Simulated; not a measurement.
**Cooling Bi6.2O65.6Te28.1 (96 atoms) from the melt by DFT dynamics**

Wanted: the structure of Bi6.2O65.6Te28.1 (96 atoms) in the melt and after a fast quench.

Program: an electronic-structure code. Level of theory: Kohn-Sham DFT, PBE+D3(BJ), PAW (set soft_2), plane waves. Results are calculated unless marked as measured.

Measured values to set the calculation against. The density of a melt-quenched bismuth tellurite glass with 10 mol% Bi2O3 was measured by immersion in water (“Optical Properties of Bismuth Tellurite Based Glass”, 2012, PMC3344235): density 5.85 g/cm³; optical gap 2.75 eV (by optical absorption, Tauc plot (indirect)).

### Step 1. The structure

The cell holds 96 atoms: 6 Bi, 63 O and 27 Te. Its edges and angles: a = 11.745 Å, b = 11.745 Å, c = 11.745 Å, α = 90.0°, β = 90.0°, γ = 90.0°. 96 atoms (6 Bi, 63 O, 27 Te) packed at random in a cube at 5.85 g/cm³ and pushed apart as soft spheres, cations and anions kept from their own kind; a start for melting by ab initio MD, not an equilibrated structure. The starting density is a measured one.

What the set-up can't give: Only the Γ point is sampled, in a cell whose shortest periodic width is 12 Å. No spin–orbit coupling is included, so levels derived from the heavy atoms are approximate.

### Step 2. Single point at the start

A single point comes first, to see the forces before anything moves.

Input file input.yaml:

```yaml
crystal:
  lattice:
    - [11.7445, 0.0, 0.0]
    - [0.0, 11.7445, 0.0]
    - [0.0, 0.0, 11.7445]
  atoms:
    - { symbol: Bi, position: [0.5327, 0.8525, 0.86928] }
    - { symbol: Bi, position: [0.9797, 0.77432, 0.40105] }
    - { symbol: Bi, position: [0.29614, 0.22782, 0.0049] }
    - { symbol: Bi, position: [0.22617, 0.72326, 0.07561] }
    - { symbol: Bi, position: [0.80518, 0.28293, 0.28317] }
    - { symbol: Bi, position: [0.15664, 0.53912, 0.63986] }
    - { symbol: O, position: [0.27631, 0.36751, 0.7272] }
    - { symbol: O, position: [0.17052, 0.49996, 0.14906] }
    - { symbol: O, position: [0.59042, 0.56632, 0.66308] }
    - { symbol: O, position: [0.68044, 0.84719, 0.02251] }
    - { symbol: O, position: [0.62966, 0.00218, 0.16503] }
    - { symbol: O, position: [0.56142, 0.31004, 0.62829] }
    - { symbol: O, position: [0.23874, 0.96047, 0.00427] }
    - { symbol: O, position: [0.35802, 0.98923, 0.84963] }
    - { symbol: O, position: [0.64279, 0.11045, 0.90717] }
    - { symbol: O, position: [0.0806, 0.79384, 0.9807] }
    - { symbol: O, position: [0.72539, 0.18257, 0.46313] }
    - { symbol: O, position: [0.11572, 0.18673, 0.61222] }
    - { symbol: O, position: [0.77385, 0.96321, 0.35764] }
    - { symbol: O, position: [0.14562, 0.28735, 0.90013] }
    - { symbol: O, position: [0.52425, 0.56189, 0.44777] }
    - { symbol: O, position: [0.07542, 0.07659, 0.34206] }
    - { symbol: O, position: [0.38558, 0.15695, 0.74562] }
    - { symbol: O, position: [0.64169, 0.33292, 0.23161] }
    - { symbol: O, position: [0.67692, 0.84274, 0.5013] }
    - { symbol: O, position: [0.66093, 0.9208, 0.76547] }
    - { symbol: O, position: [0.57081, 0.73671, 0.24663] }
    - { symbol: O, position: [0.76727, 0.55147, 0.4992] }
    - { symbol: O, position: [0.80232, 0.77152, 0.17739] }
    - { symbol: O, position: [0.12905, 0.70483, 0.27209] }
    - { symbol: O, position: [0.46932, 0.95437, 0.66388] }
    - { symbol: O, position: [0.94901, 0.3827, 0.81561] }
    - { symbol: O, position: [0.44845, 0.48252, 0.17873] }
    - { symbol: O, position: [0.41341, 0.09762, 0.24247] }
    - { symbol: O, position: [0.02528, 0.58467, 0.45338] }
    - { symbol: O, position: [0.37536, 0.79747, 0.38189] }
    - { symbol: O, position: [0.37049, 0.35195, 0.31916] }
    - { symbol: O, position: [0.12173, 0.29342, 0.40328] }
    - { symbol: O, position: [0.93418, 0.94129, 0.5977] }
    - { symbol: O, position: [0.98973, 0.53215, 0.03667] }
    - { symbol: O, position: [0.03834, 0.59464, 0.8412] }
    - { symbol: O, position: [0.93788, 0.35855, 0.51437] }
    - { symbol: O, position: [0.8078, 0.1477, 0.67853] }
    - { symbol: O, position: [0.3101, 0.67052, 0.52905] }
    - { symbol: O, position: [0.87731, 0.50921, 0.32066] }
    - { symbol: O, position: [0.76438, 0.57997, 0.86721] }
    - { symbol: O, position: [0.54721, 0.0795, 0.42244] }
    - { symbol: O, position: [0.54961, 0.5635, 0.94667] }
    - { symbol: O, position: [0.49769, 0.69092, 0.80181] }
    - { symbol: O, position: [0.9554, 0.89288, 0.26975] }
    - { symbol: O, position: [0.47341, 0.35221, 0.81525] }
    - { symbol: O, position: [0.25678, 0.46177, 0.48666] }
    - { symbol: O, position: [0.1295, 0.05852, 0.79311] }
    - { symbol: O, position: [0.37908, 0.66398, 0.14625] }
    - { symbol: O, position: [0.89837, 0.48272, 0.65662] }
    - { symbol: O, position: [0.19682, 0.97843, 0.22047] }
    - { symbol: O, position: [0.86143, 0.95046, 0.90136] }
    - { symbol: O, position: [0.83416, 0.18546, 0.99312] }
    - { symbol: O, position: [0.21784, 0.797, 0.70629] }
    - { symbol: O, position: [0.44232, 0.06637, 0.01439] }
    - { symbol: O, position: [0.00411, 0.02249, 0.09972] }
    - { symbol: O, position: [0.90604, 0.17581, 0.18197] }
    - { symbol: O, position: [0.75163, 0.34813, 0.89867] }
    - { symbol: O, position: [0.4382, 0.87863, 0.12565] }
    - { symbol: O, position: [0.32633, 0.41953, 0.98314] }
    - { symbol: O, position: [0.849, 0.80962, 0.72378] }
    - { symbol: O, position: [0.30605, 0.63847, 0.90963] }
    - { symbol: O, position: [0.52536, 0.25865, 0.00818] }
    - { symbol: O, position: [0.35638, 0.24325, 0.55302] }
    - { symbol: Te, position: [0.14732, 0.90683, 0.5201] }
    - { symbol: Te, position: [0.56452, 0.34212, 0.39222] }
    - { symbol: Te, position: [0.40103, 0.54129, 0.33214] }
    - { symbol: Te, position: [0.69313, 0.67738, 0.02614] }
    - { symbol: Te, position: [0.47266, 0.9303, 0.33865] }
    - { symbol: Te, position: [0.18508, 0.20245, 0.22316] }
    - { symbol: Te, position: [0.91864, 0.65029, 0.63456] }
    - { symbol: Te, position: [0.9887, 0.96816, 0.76171] }
    - { symbol: Te, position: [0.86084, 0.48769, 0.15081] }
    [... 12 atom lines left out ...]
    - { symbol: Te, position: [0.61827, 0.49397, 0.18164] }
    - { symbol: Te, position: [0.18497, 0.42734, 0.31936] }
    - { symbol: Te, position: [0.47953, 0.77736, 0.59116] }
    - { symbol: Te, position: [0.75611, 0.34745, 0.55821] }
    - { symbol: Te, position: [0.87661, 0.71065, 0.86784] }
    - { symbol: Te, position: [0.56394, 0.20969, 0.79353] }
kpoints:
  mp_grid: { grid: [1, 1, 1] }
hamiltonian:
  xc: pbe
  dispersion: d3bj
scf:
  occupations: { method: fermi_dirac, width: 0.155 }
output:
  forces: true
```

Command:

```sh
$ dft run input.yaml --threads 32 --pin off --max-ram 92160MiB --backend cuda --events-out ev --progress --plain --runs-dir out --max-vram 78GiB
```

Numbers of over 12 decimals in the logs are rounded to 6 here.

The program printed:

```text
band count auto-derived: 557 (N_el = 900.0; filled up to band 450; 546 by the electrons, moments and atoms)
Engine: dft, aarch64-unknown-linux-gnu
Pseudopotentials: kind: paw
Pseudopotential: Bi, paw, valence charge 15, recommended cutoff 420 eV (normal), Bi.paw
Pseudopotential: O, paw, valence charge 6, recommended cutoff 420 eV (normal), O.paw
Pseudopotential: Te, paw, valence charge 16, recommended cutoff 420 eV (normal), Te.paw
Functional definition: PBE
  parameter kappa = 0.804
  parameter beta = 0.066725
  exchange = pbe_x(kappa = kappa, mu = beta*pi^2/3)
  correlation = pbe_c(beta = beta)
device memory: the entry about to start is reckoned to put 4.6 GiB on a device that reports 182.5 GiB free (of which the cap on the GPU budget leaves the run 78.0 GiB)
GPU FFT provider: cuFFT
GPU libraries: cuBLAS 13.8.1, cuFFT 12.4.0, cuSOLVER 12.3.2
GPU matrix products: emulated (plane waves: as basis.precision tells), large ones in fixed point in workspaces of 1.00 GiB
Crystal: 96 atoms, lattice volume = 1619.957 Å³
Basis set: ecut = 420 eV, 31559 PW (Γ), exchange–correlation on 160×160×160 points (8 copies of the dense FFT grid, shifted against one another)
Bands: 557, of which v1, the nominal top of the filled ones, is band 450 counted from 1 (449 counted from 0)
Symmetry: 1 space group operations
Space group: P1 (ITA 1), of the structure as read, at distance tolerance 1.2e-4 Å
k-points: 1
Non-local potential: Bi, projectors of the file, l = 0: 2, l = 1: 2, l = 2: 2, l = 3: 2
Non-local potential: O, projectors of the file, l = 0: 2, l = 1: 2, l = 2: 1
Non-local potential: Te, projectors of the file, l = 0: 2, l = 1: 2, l = 2: 2, l = 3: 2
PAW form: soft (Blöchl's): semilocal exchange-correlation on the pseudo side does not see the compensation charge
PAW one-centre angular grid: Bi, 590 points (default); XC on 64 Gauss nodes
PAW one-centre angular grid: O, 110 points (default); XC on 64 Gauss nodes
PAW one-centre angular grid: Te, 590 points (default); XC on 64 Gauss nodes
Initial density: superposition of atomic densities (neutral atoms: chi_scale 0, normalization atom), corrected by the library's trained network
Initial wavefunctions: pseudopotential atomic-orbital guess
GPU buffer pool allocated for 512000 grid points (all kernels)
GPU transforms: local potential and band sums: pruned to the plane-wave sphere, on 80×80×80
Functional: x = pbe(κ = 0.804, μ = 0.219515), c = pbe(β = 0.066725)
SCF iter   1: F=—  HF=-298412.847565 eV  |F-HF|=—  |Δ(HF+E_count)|=         —  Δρ=1.49e-2  dr2=7.13e0  ethr=1.77e-3  ⟨swp⟩=6.0  Hψ=2240  notcnv=0  defer=9
preconditioner: auto → LDOS  [metal: Δε(μ)=0.027 eV  Ē_g=11.446 eV  σ=0.155 eV  W_gap=0.04  n_scr=436 (ndim 8)  ℏωp=23.1 eV  f_vac=0.065  D(μ)=79.85/eV (n_scr^D=738)  β→1.0]
SCF iter   2: F=—  HF=-298412.602463 eV  |F-HF|=—  |Δ(HF+E_count)|=   2.45e-1  Δρ=5.76e-3  dr2=3.62e-1  ethr=7.92e-4  ⟨swp⟩=1.0  Hψ=641  notcnv=0  defer=15
SCF iter   3: F=—  HF=-298412.589660 eV  |F-HF|=—  |Δ(HF+E_count)|=   1.28e-2  Δρ=2.46e-3  dr2=1.10e-1  ethr=4.02e-5  ⟨swp⟩=2.0  Hψ=952  notcnv=0  defer=15
SCF iter   4: F=—  HF=-298412.582109 eV  |F-HF|=—  |Δ(HF+E_count)|=   7.55e-3  Δρ=7.93e-4  dr2=1.49e-2  ethr=1.22e-5  ⟨swp⟩=2.0  Hψ=675  notcnv=0  defer=15
SCF iter   5: F=—  HF=-298412.585999 eV  |F-HF|=—  |Δ(HF+E_count)|=   3.89e-3  Δρ=3.50e-4  dr2=2.44e-3  ethr=1.66e-6  ⟨swp⟩=2.0  Hψ=548  notcnv=0  defer=15
SCF iter   6: F=—  HF=-298412.573831 eV  |F-HF|=—  |Δ(HF+E_count)|=   1.22e-2  Δρ=1.66e-4  dr2=5.49e-4  ethr=2.71e-7  ⟨swp⟩=2.0  Hψ=721  notcnv=0  defer=15
SCF iter   7: F=—  HF=-298412.580399 eV  |F-HF|=—  |Δ(HF+E_count)|=   6.57e-3  Δρ=7.22e-5  dr2=1.09e-4  ethr=6.10e-8  ⟨swp⟩=2.0  Hψ=550  notcnv=0  defer=15
SCF iter   8: F=—  HF=-298412.580400 eV  |F-HF|=—  |Δ(HF+E_count)|=   6.28e-7  Δρ=2.75e-5  dr2=1.63e-5  ethr=1.22e-8  ⟨swp⟩=2.0  Hψ=888  notcnv=0  defer=15
SCF iter   9: F=—  HF=-298412.580400 eV  |F-HF|=—  |Δ(HF+E_count)|=   3.58e-7  Δρ=1.11e-5  dr2=2.67e-6  ethr=1.81e-9  ⟨swp⟩=2.0  Hψ=902  notcnv=0  defer=15
SCF iter  10: F=-298412.580400 eV  HF=-298412.580400 eV  |F-HF|=2.43e-7  |Δ(HF+E_count)|=   6.98e-9  Δρ=3.91e-6  dr2=3.21e-7  ethr=1.11e-10  ⟨swp⟩=4.0  Hψ=1409  notcnv=0
SCF 1 converged in 10 iterations: F = -298412.580400 eV  dr2 = 3.21e-7
  greatest PAW one-centre occupation: 0.998 electrons in one spin orbital (limit 2), on the Te atom at site 90 (counted from 0), in its partial waves of l = 2
SCF converged after 10 iterations
Free energy (F): -298412.580400 eV
Harris-Foulkes:  -298412.580400 eV  (|F-HF|=2.43e-7)
Internal energy: -298406.289338 eV  (E = F + TS)
E sigma→0 (E₀):  -298409.434869 eV
Entropy (-TS):   -6.291062 eV (-65.532 meV/atom)
Fermi energy:    7.126878 eV
--- Per-component energies (eV) ---
  E_band       = -9226.081000
  E_kinetic    = 17430.943005
  E_local      = -71045.097769  (includes V_loc(G=0)·N_el)
  E_nonlocal   = -1963.428656
  E_hartree    = 34974.427273
  E_xc         = -8817.299826
  E_vxc        = -9476.953035  (∫ρ·V_xc dr)
  E_paw        = -199736.569244  (= ΣΔE_a)
  E_vpaw       = -14120.530609  (= ΣTr[D̂ρ^β])
  E_aug_tail   = 0.135685  (compensation charges beyond the density's cutoff)
  E_ewald      = -69229.181115
  E_disp       = -20.218692  (pairwise vdW)
  E_smearing   = -6.291062  (= −TS)
  E_closure    = -0.000000  (closes the sum)
  Σ components = -298412.580400   (vs F -298412.580400, Δ=0.00e0)
--- Forces (eV/Å), atoms counted from 1 ---
[... 96 lines of forces left out ...]
  max |Σ_I F_I| component: 1.80e-4 eV/Å
```

Elapsed: 1.3 s, on 1 × NVIDIA GB200 with 32 threads of Arm Neoverse V2, shared host; peak memory 1.4 GiB; 4.1 s of CPU time.

That memory is the host's; the program planned up to 4.6 GiB on the GPU. Forces of this run were stored rounded, and per-atom blocks of the log weren't kept.

Read from the output:

- free energy: -298412.5804 eV
- free energy per atom: -3108.4644 eV/atom
- SCF cycles: 10
- r.m.s. force component: 1.518 eV/Å
- longest force: 9.573 eV/Å
- Fermi energy: 7.127 eV

The r.m.s. force component of 1.5 eV/Å sets the starting point.

Length of the force by element:

| element | coordination | atoms | mean length of the force (eV/Å) | spread | least | most |
| --- | --- | --- | --- | --- | --- | --- |
| Bi | all | 6 | 3.78 | 1.38 | 1.68 | 6.37 |
| O | all | 63 | 1.73 | 0.651 | 0.441 | 2.91 |
| Te | all | 27 | 3.26 | 1.55 | 1.35 | 9.57 |

### Step 3. Melting at 1800 K

The random start is held at a high temperature, to make it forget its packing.

input.yaml: that of step 2 with these lines changed.

```diff
@@ -16 +16,8 @@
   forces: true
+md:
+  timestep: 2
+  n_steps: 380
+  ensemble: nvt_langevin
+  temperature: 1800
+  initial_velocities: maxwell_boltzmann
+  seed: 5143
```

The program printed:

```text
Warning: md: disabling space-group detection — thermal motion breaks the input geometry's symmetry, so no spatial operation reduces the k-mesh or symmetrises the density; time reversal is kept, so that k and −k are solved as one point where they differ and the mesh holds both, and exact exchange and, on two spinor components, a DFT+U term hold to it where the run has them: [...]
[...]
Crystal: 96 atoms, lattice volume = 1619.957 Å³
Basis set: ecut = 420 eV, 31559 PW (Γ), exchange–correlation on 160×160×160 points (8 copies of the dense FFT grid, shifted against one another)
Bands: 557, of which v1, the nominal top of the filled ones, is band 450 counted from 1 (449 counted from 0)
Symmetry: 1 space group operations
k-points: 1
[...]
SCF iter   1: F=—  HF=-298412.847566 eV  |F-HF|=—  |Δ(HF+E_count)|=         —  Δρ=1.49e-2  dr2=7.13e0  ethr=1.77e-3  ⟨swp⟩=6.0  Hψ=2240  notcnv=0  defer=9
[...]
SCF iter   2: F=—  HF=-298412.602483 eV  |F-HF|=—  |Δ(HF+E_count)|=   2.45e-1  Δρ=5.76e-3  dr2=3.62e-1  ethr=7.92e-4  ⟨swp⟩=1.0  Hψ=641  notcnv=0  defer=15
[...]
SCF iter  11: F=-298412.580400 eV  HF=-298412.580400 eV  |F-HF|=3.86e-8  |Δ(HF+E_count)|=   2.85e-8  Δρ=1.67e-6  dr2=5.09e-8  ethr=1.07e-11  ⟨swp⟩=4.0  Hψ=1595  notcnv=0
SCF 1 converged in 11 iterations: F = -298412.580400 eV  dr2 = 5.09e-8
[...]
md step     0: t =     0.00 fs  T =  1781.2 K  F+E_penalty+E_count = -298412.58040010 eV  E_kin = 22.103460 eV  (11 SCF iters)
[... from here on, the SCF cycles and remarks between the steps are left out ...]
md step    24: t =    48.00 fs  T =  4053.5 K  F+E_penalty+E_count = -298454.87950062 eV  E_kin = 50.299644 eV  (10 SCF iters, 3 dispersion substeps)
md step    52: t =   104.00 fs  T =  3362.3 K  F+E_penalty+E_count = -298468.78456402 eV  E_kin = 41.722453 eV  (9 SCF iters, 3 dispersion substeps)
md step    80: t =   160.00 fs  T =  2996.6 K  F+E_penalty+E_count = -298482.42744767 eV  E_kin = 37.184528 eV  (17 SCF iters, 3 dispersion substeps)
md step   108: t =   216.00 fs  T =  2433.2 K  F+E_penalty+E_count = -298485.46035715 eV  E_kin = 30.193092 eV  (14 SCF iters, 3 dispersion substeps)
md step   136: t =   272.00 fs  T =  2254.3 K  F+E_penalty+E_count = -298489.98006213 eV  E_kin = 27.974085 eV  (13 SCF iters, 3 dispersion substeps)
md step   164: t =   328.00 fs  T =  2390.2 K  F+E_penalty+E_count = -298491.21025503 eV  E_kin = 29.659417 eV  (14 SCF iters, 3 dispersion substeps)
md step   192: t =   384.00 fs  T =  2453.2 K  F+E_penalty+E_count = -298494.05751136 eV  E_kin = 30.441525 eV  (16 SCF iters, 3 dispersion substeps)
md step   220: t =   440.00 fs  T =  2131.5 K  F+E_penalty+E_count = -298497.22166672 eV  E_kin = 26.450304 eV  (13 SCF iters, 3 dispersion substeps)
md step   248: t =   496.00 fs  T =  2159.1 K  F+E_penalty+E_count = -298500.80078609 eV  E_kin = 26.792655 eV  (12 SCF iters, 3 dispersion substeps)
md step   276: t =   552.00 fs  T =  1679.6 K  F+E_penalty+E_count = -298503.90733170 eV  E_kin = 20.842105 eV  (14 SCF iters, 3 dispersion substeps)
md step   304: t =   608.00 fs  T =  1659.0 K  F+E_penalty+E_count = -298504.71879233 eV  E_kin = 20.586015 eV  (11 SCF iters, 3 dispersion substeps)
md step   308: t =   616.00 fs  T =  1740.3 K  F+E_penalty+E_count = -298506.00087456 eV  E_kin = 21.595069 eV  (13 SCF iters, 3 dispersion substeps)
md step   312: t =   624.00 fs  T =  1739.4 K  F+E_penalty+E_count = -298505.54672753 eV  E_kin = 21.584362 eV  (14 SCF iters, 3 dispersion substeps)
md step   316: t =   632.00 fs  T =  1911.7 K  F+E_penalty+E_count = -298505.93700245 eV  E_kin = 23.722492 eV  (13 SCF iters, 3 dispersion substeps)
md step   320: t =   640.00 fs  T =  2137.6 K  F+E_penalty+E_count = -298506.81061972 eV  E_kin = 26.525963 eV  (15 SCF iters, 3 dispersion substeps)
md step   324: t =   648.00 fs  T =  2036.9 K  F+E_penalty+E_count = -298505.01542096 eV  E_kin = 25.275988 eV  (14 SCF iters, 3 dispersion substeps)
md step   328: t =   656.00 fs  T =  1923.7 K  F+E_penalty+E_count = -298505.10363391 eV  E_kin = 23.870844 eV  (16 SCF iters, 3 dispersion substeps)
md step   332: t =   664.00 fs  T =  1857.9 K  F+E_penalty+E_count = -298505.96008116 eV  E_kin = 23.054963 eV  (15 SCF iters, 3 dispersion substeps)
md step   336: t =   672.00 fs  T =  1934.5 K  F+E_penalty+E_count = -298506.29423348 eV  E_kin = 24.004811 eV  (11 SCF iters, 3 dispersion substeps)
md step   340: t =   680.00 fs  T =  1973.8 K  F+E_penalty+E_count = -298507.06384571 eV  E_kin = 24.493420 eV  (17 SCF iters, 3 dispersion substeps)
md step   344: t =   688.00 fs  T =  2110.7 K  F+E_penalty+E_count = -298508.62422100 eV  E_kin = 26.191470 eV  (12 SCF iters, 3 dispersion substeps)
md step   348: t =   696.00 fs  T =  1978.2 K  F+E_penalty+E_count = -298506.43791362 eV  E_kin = 24.547837 eV  (13 SCF iters, 3 dispersion substeps)
md step   352: t =   704.00 fs  T =  1881.0 K  F+E_penalty+E_count = -298505.33641793 eV  E_kin = 23.340667 eV  (14 SCF iters, 3 dispersion substeps)
md step   356: t =   712.00 fs  T =  1692.3 K  F+E_penalty+E_count = -298504.64721829 eV  E_kin = 20.999385 eV  (14 SCF iters)
md step   360: t =   720.00 fs  T =  1889.1 K  F+E_penalty+E_count = -298506.31632801 eV  E_kin = 23.441444 eV  (20 SCF iters)
md step   364: t =   728.00 fs  T =  1806.3 K  F+E_penalty+E_count = -298505.82653135 eV  E_kin = 22.414284 eV  (13 SCF iters)
md step   368: t =   736.00 fs  T =  1857.1 K  F+E_penalty+E_count = -298505.53669845 eV  E_kin = 23.044529 eV  (14 SCF iters)
md step   372: t =   744.00 fs  T =  1988.2 K  F+E_penalty+E_count = -298508.09139051 eV  E_kin = 24.671154 eV  (14 SCF iters)
md step   376: t =   752.00 fs  T =  1918.3 K  F+E_penalty+E_count = -298507.43790842 eV  E_kin = 23.803916 eV  (14 SCF iters)
md step   379: t =   758.00 fs  T =  1826.2 K  F+E_penalty+E_count = -298506.70475068 eV  E_kin = 22.661462 eV  (14 SCF iters)
md step   380: t =   760.00 fs  T =  1904.4 K  F+E_penalty+E_count = -298506.58160175 eV  E_kin = 23.632105 eV  (18 SCF iters)
SCF converged after 18 iterations
Free energy (F): -298506.581602 eV
[...]
Internal energy: -298505.524019 eV  (E = F + TS)
E sigma→0 (E₀):  -298506.052810 eV
Entropy (-TS):   -1.057583 eV (-11.016 meV/atom)
Fermi energy:    7.738811 eV
[...]
--- Forces (eV/Å), atoms counted from 1 ---
[... 96 lines of forces left out ...]
  max |Σ_I F_I| component: 1.20e-4 eV/Å
--- MD trajectory: 380 steps, t = 0.0 → 760.0 fs ---
  final state: T = 1904.4 K   F+E_penalty+E_count = -298506.58160175 eV   E_kin = 23.632105 eV
```

Wall time 5.7 min (1 × NVIDIA GB200 with 32 threads); peak memory 1.7 GiB; 16 min of CPU time.

That memory is the host's.

The program notes that it switched symmetry off.

The trajectory, sampled:

| time (fs) | T (K) | potential (meV/atom) |
| --- | --- | --- |
| 0.0 | 1781 | 0.0 |
| 56.0 | 3697 | -458.0 |
| 104.0 | 3362 | -585.5 |
| 152.0 | 3031 | -719.5 |
| 208.0 | 2386 | -756.3 |
| 256.0 | 2100 | -791.8 |
| 312.0 | 2299 | -800.4 |
| 360.0 | 2239 | -820.5 |
| 408.0 | 2169 | -870.2 |
| 456.0 | 2188 | -901.7 |
| 512.0 | 2020 | -916.4 |
| 552.0 | 1680 | -951.3 |
| 608.0 | 1659 | -959.8 |
| 656.0 | 1924 | -963.8 |
| 704.0 | 1881 | -966.2 |
| 760.0 | 1904 | -979.2 |

Mean square displacement from the first frame to the last: Bi 2.0 Å², O 6.1 Å², Te 2.8 Å².

The mean square displacement by time lag:

| time lag (fs) | Bi (Å²) | O (Å²) | Te (Å²) |
| --- | --- | --- | --- |
| 2 | 1.1e-4 | 0.00144 | 2.0e-4 |
| 16 | 0.00698 | 0.0803 | 0.0120 |
| 32 | 0.0258 | 0.241 | 0.0433 |
| 48 | 0.0535 | 0.398 | 0.0874 |
| 80 | 0.125 | 0.678 | 0.197 |
| 96 | 0.164 | 0.799 | 0.256 |
| 112 | 0.203 | 0.911 | 0.315 |
| 128 | 0.240 | 1.02 | 0.373 |
| 142 | 0.270 | 1.11 | 0.422 |
| 158 | 0.303 | 1.21 | 0.475 |
| 174 | 0.333 | 1.31 | 0.526 |
| 206 | 0.387 | 1.51 | 0.626 |
| 222 | 0.412 | 1.60 | 0.677 |
| 238 | 0.438 | 1.69 | 0.727 |
| 254 | 0.463 | 1.78 | 0.779 |
| 268 | 0.487 | 1.87 | 0.825 |
| 284 | 0.519 | 1.97 | 0.879 |
| 300 | 0.554 | 2.08 | 0.934 |
| 332 | 0.636 | 2.29 | 1.05 |
| 348 | 0.680 | 2.38 | 1.11 |
| 364 | 0.725 | 2.48 | 1.16 |
| 380 | 0.772 | 2.57 | 1.22 |

Over the second half of 760 fs the temperature averages 1946 K with swings of 232 K r.m.s. From first frame to last O has the largest mean square displacement, 6.1 Å² at the end; the farthest move is 4.80 Å. By the end of the lags followed (0.38 ps), the least mobile element has a mean square displacement of 0.77 Å², too little over such short lags to show that the memory of the start is lost. The run spans 0.76 ps, too short for its means to be equilibrium values.

[end of part 1 of 5]

[Logs are printed without paths, hosts, clocks, repeated set-up lines and the standing remarks that a program may print on its own settings, such as how far it seeks lower states.]

[Hosts, paths, dates, database ids (printed as entryN), source tags and the programs' standing remarks are cut or masked in the printed files.]
